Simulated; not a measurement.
# Gd2In: parallel and opposed starts, part 2 of 2

Aim: find out whether Gd2In carries moments, and which collinear order costs least.

Plane-wave spin-polarised DFT; first run at PBEsol with U = 6 eV on Gd f; each input names its own settings.

So far, largest site moment (μB): step 2 (start 1: ferro ++++) 7.45; step 3 (start 2: antiferro ++−−) 7.41.

In doubt: couplings from runs with rigid moments are approximate, which bears on exchange couplings and what follows from them.

## (5) Order 4, typed as antiferro q=(0,1/2,0) +−−++−−+

Level of this step: PBEsol with U = 6 eV on Gd f; plane-wave spin-polarised DFT, collinear, default PAW files, self-consistent single point.

A self-consistent run from these starting moments shows which magnetic state they lead to.

This order needs a doubled cell of 12 atoms.

input.yaml

```yaml
crystal:
  lattice:
    - [5.413, 0.0, 0.0]
    - [-5.413, 9.3755910214, 0.0]
    - [0.0, 0.0, 6.756]
  atoms:
    - { symbol: Gd, position: [0.3333333333, 0.3333333334, 0.75], spin: 7.0 }
    - { symbol: Gd, position: [0.3333333333, 0.8333333333, 0.75], spin: -7.0 }
    - { symbol: Gd, position: [0.6666666667, 0.1666666666, 0.25], spin: -7.0 }
    - { symbol: Gd, position: [0.6666666667, 0.6666666666, 0.25], spin: 7.0 }
    - { symbol: Gd, position: [0.0, 0.0, 0.0], spin: 7.0 }
    - { symbol: Gd, position: [0.0, 0.5, 0.0], spin: -7.0 }
    - { symbol: Gd, position: [0.0, 0.0, 0.5], spin: -7.0 }
    - { symbol: Gd, position: [0.0, 0.5, 0.5], spin: 7.0 }
    - { symbol: In, position: [0.3333333333, 0.3333333334, 0.25] }
    - { symbol: In, position: [0.3333333333, 0.8333333333, 0.25] }
    - { symbol: In, position: [0.6666666667, 0.1666666666, 0.75] }
    - { symbol: In, position: [0.6666666667, 0.6666666666, 0.75] }
magnetization:
  spin_polarized: true
kpoints:
  mp_grid: { grid: [8, 4, 6] }
hamiltonian:
  xc: pbesol
  hubbard: { sites: [{ species: Gd, l: f, u_eff: 6.0 }] }
scf:
  occupations: { method: fermi_dirac, width: 0.05 }
  lower_state_search: "off"
checkpoint:
  write: ground.run
  compress: false
  write_wavefunctions: false
  write_every: 100000
```

Command:

```bash
$ dft run input.yaml --threads 4 --pin off --max-ram 8192MiB --backend cpu --events-out ev --progress --plain --runs-dir out
```

Numbers of over 12 decimals in the logs are rounded to 6 here.

The program printed:

```text
[...]
Crystal: 12 atoms, lattice volume = 342.868 Å³
Basis set: ecut = 420 eV, 6731 PW (Γ)
Bands: 152, of which v1, the nominal top of the filled ones, is band 98 counted from 1 (97 counted from 0)
Symmetry: 4 space group operations
[...]
k-points: 66 of 192
[...]
Starting moments: Σ|m| = 56 μB on 8 of 12 sites
[...]
Free energy (F): -95929.126969 eV
[...]
Internal energy: -95929.001308 eV  (E = F + TS)
E sigma→0 (E₀):  -95929.064139 eV
Entropy (-TS):   -0.125661 eV (-10.472 meV/atom)
Fermi energy:    12.518736 eV
[...]
Occupation matrices written to <dir>
[key lines of the parts left out:]
SCF converged after 16 iterations
Magnetization: -0.0000 μB (98.0000 up, 98.0000 down)
```

Run time: 3.4 min. Hardware: 4 threads of Arm Neoverse V1, shared host; peak memory 5.8 GiB; 13 min of CPU time.

The run ends antiferromagnetic, with moments up to 7.35 μB, 30.3 meV an atom above the first run in free energy.

## (6) Order 5, typed as antiferro +−+−

A self-consistent run from these starting moments shows which magnetic state they lead to.

input.yaml, the sections that differ from step 5:

```yaml
crystal:
  lattice:
    - [5.413, 0.0, 0.0]
    - [-2.7065, 4.6877955107, 0.0]
    - [0.0, 0.0, 6.756]
  atoms:
    - { symbol: Gd, position: [0.3333333333, 0.6666666667, 0.75], spin: 7.0 }
    - { symbol: Gd, position: [0.6666666667, 0.3333333333, 0.25], spin: -7.0 }
    - { symbol: Gd, position: [0.0, 0.0, 0.0], spin: 7.0 }
    - { symbol: Gd, position: [0.0, 0.0, 0.5], spin: -7.0 }
    - { symbol: In, position: [0.3333333333, 0.6666666667, 0.25] }
    - { symbol: In, position: [0.6666666667, 0.3333333333, 0.75] }
kpoints:
  mp_grid: { grid: [8, 8, 6] }
# magnetization, hamiltonian, scf, checkpoint: as in step 5
```

The program printed:

```text
[...]
Crystal: 6 atoms, lattice volume = 171.434 Å³
Basis set: ecut = 420 eV, 3389 PW (Γ)
Bands: 76, of which v1, the nominal top of the filled ones, is band 49 counted from 1 (48 counted from 0)
Symmetry: 6 space group operations
[...]
k-points: 50 of 384 (time reversal used)
[...]
Starting moments: Σ|m| = 28 μB on 4 of 6 sites
[...]
Per-site moments (μB) at R_I (Å): [(7.188305, 1.289144), (-7.188305, 1.289144), (7.343496, 1.393425), (-7.343495, 1.393425), (0.00437795, 1.289144), (-0.00437793, 1.289144)]
Free energy (F): -47964.544851 eV
[...]
Internal energy: -47964.471475 eV  (E = F + TS)
E sigma→0 (E₀):  -47964.508163 eV
Entropy (-TS):   -0.073376 eV (-12.229 meV/atom)
Fermi energy:    12.488780 eV
[...]
Occupation matrices written to <dir>
[key lines of the parts left out:]
SCF converged after 16 iterations
Magnetization: 0.0000 μB (49.0000 up, 49.0000 down)
```

It took 55 s on 4 threads; peak memory 1.5 GiB; 3.6 min of CPU time.

The run ends antiferromagnetic, with moments up to 7.34 μB, 33.4 meV an atom above the first run in free energy.

## (7) Start 6: antiferro q=(0,0,1/2) +−+−+−−+

This order needs a doubled cell of 12 atoms.

input.yaml, the sections that differ from step 6:

```yaml
crystal:
  lattice:
    - [5.413, 0.0, 0.0]
    - [-2.7065, 4.6877955107, 0.0]
    - [0.0, 0.0, 13.512]
  atoms:
    - { symbol: Gd, position: [0.3333333333, 0.6666666667, 0.375], spin: 7.0 }
    - { symbol: Gd, position: [0.3333333333, 0.6666666667, 0.875], spin: -7.0 }
    - { symbol: Gd, position: [0.6666666667, 0.3333333333, 0.125], spin: 7.0 }
    - { symbol: Gd, position: [0.6666666667, 0.3333333333, 0.625], spin: -7.0 }
    - { symbol: Gd, position: [0.0, 0.0, 0.0], spin: 7.0 }
    - { symbol: Gd, position: [0.0, 0.0, 0.5], spin: -7.0 }
    - { symbol: Gd, position: [0.0, 0.0, 0.25], spin: -7.0 }
    - { symbol: Gd, position: [0.0, 0.0, 0.75], spin: 7.0 }
    - { symbol: In, position: [0.3333333333, 0.6666666667, 0.125] }
    - { symbol: In, position: [0.3333333333, 0.6666666667, 0.625] }
    - { symbol: In, position: [0.6666666667, 0.3333333333, 0.375] }
    - { symbol: In, position: [0.6666666667, 0.3333333333, 0.875] }
kpoints:
  mp_grid: { grid: [8, 8, 3] }
# magnetization, hamiltonian, scf, checkpoint: as in step 6
```

The program printed:

```text
[...]
Crystal: 12 atoms, lattice volume = 342.868 Å³
Basis set: ecut = 420 eV, 6687 PW (Γ)
Bands: 152, of which v1, the nominal top of the filled ones, is band 98 counted from 1 (97 counted from 0)
Symmetry: 6 space group operations
[...]
k-points: 25 of 192 (time reversal used)
[...]
Starting moments: Σ|m| = 56 μB on 8 of 12 sites
[...]
Free energy (F): -95929.115600 eV
[...]
Internal energy: -95929.010290 eV  (E = F + TS)
E sigma→0 (E₀):  -95929.062945 eV
Entropy (-TS):   -0.105310 eV (-8.776 meV/atom)
Fermi energy:    12.507287 eV
[...]
Occupation matrices written to <dir>
[key lines of the parts left out:]
SCF converged after 19 iterations
Magnetization: 0.0000 μB (98.0000 up, 98.0000 down)
```

Run time: 85 s. Hardware: 4 threads; peak memory 2.8 GiB; 5.5 min of CPU time.

The run ends antiferromagnetic, with moments up to 7.46 μB, 31.3 meV an atom above the first run in free energy.

## (8) The states side by side

Lowest of the starts tried; no proof of the ground state. Ranking, by row:

```csv
typed order,final state,order kept,energy over the lowest (meV an atom),energy (meV a magnetic atom),largest moment (μB),net moment (μB a cell),atoms
ferro ++++,ferromagnetic,yes,0,0,7.446,30.5,6
"antiferro q=(0,1/2,0) +--++--+",antiferromagnetic,yes,30.31,45.47,7.35,0,12
"antiferro q=(0,0,1/2) +-+-+--+",antiferromagnetic,yes,31.26,46.89,7.46,0,12
antiferro +-+-,antiferromagnetic,yes,33.42,50.12,7.343,0,6
antiferro ++--,ferrimagnetic,yes,45.86,68.79,7.407,-1.147,6
```

## (9) Do the couplings give these energies?

Couplings from a run on the lowest state (rigid moments), the nearest shells, then any above a tenth of the largest J:

```csv
pair,distance (Å),mean J (meV),range within the shell (meV)
Gd–Gd,3.38,10.2,0
Gd–Gd,3.55,7.51,0
Gd–Gd,4.60,-0.0662,0
Gd–Gd,5.41,3.6e-4,0.81
Gd–Gd,5.95,-0.0948,0
Gd–Gd,6.38,-0.258,0
Gd–Gd,6.47,-0.238,0
Gd–Gd,6.76,-0.946,0.35
```

With E = −Σ J e·e over ordered pairs, summed pair by pair out to 9.70 Å, the orders cost (meV a magnetic atom):

```csv
typed order,self-consistent,from the couplings
ferro ++++,0.0,0.0
"antiferro q=(0,1/2,0) +--++--+",45.5,61.4
"antiferro q=(0,0,1/2) +-+-+--+",46.9,70.1
antiferro +-+-,50.1,64.1
antiferro ++--,68.8,88.7
```

## (10) What came out

- lowest state found: ferromagnetic (typed ferro ++++)
- largest site moment in that state: 7.45 μB
- net moment a cell in that state: 30.5 μB
- next state: antiferromagnetic, 45.5 meV a magnetic atom higher

Of the runs that finished, the ferromagnetic state from the start «ferro ++++» lies lowest, with moments up to 7.45 μB, 45 meV a magnetic atom below the next, an antiferromagnetic state. The moments on Gd change by no more than 3 % between the orders, so they keep their size. The couplings rank the orders otherwise than the self-consistent runs; why was not tested. Not in the ranking, since the run did not finish: «antiferro q=(0,1/2,1/2) +−+−+−+−».

What this leaves open: Only free energies at a smearing of 0.05 eV are compared; with states at the Fermi level the differences shift at zero width. Only 5 distinct collinear end states were compared; further patterns, canted and longer-period orders are not in the ranking. The cell is a database entry; whether it is the phase that this substance takes at low temperature was not checked, so the results belong to this structure alone. The program's own search for lower states was off in the run that this rests on. The 4f shell is half filled, so it carries no orbital moment to first order.

[Logs and program files are shortened in this print: banners, set-up blocks, solver, clock and traceback lines can be left out without a mark of their own.]

[Logs are printed without paths, hosts, clocks, repeated set-up lines and the standing remarks that a program may print on its own settings, such as how far it seeks lower states.]

[Hosts, paths, dates, database ids (printed as entryN), source tags and the programs' standing remarks are cut or masked in the printed files.]

[Where a cell is said to come from a database of computed structures, the database is the Materials Project.]
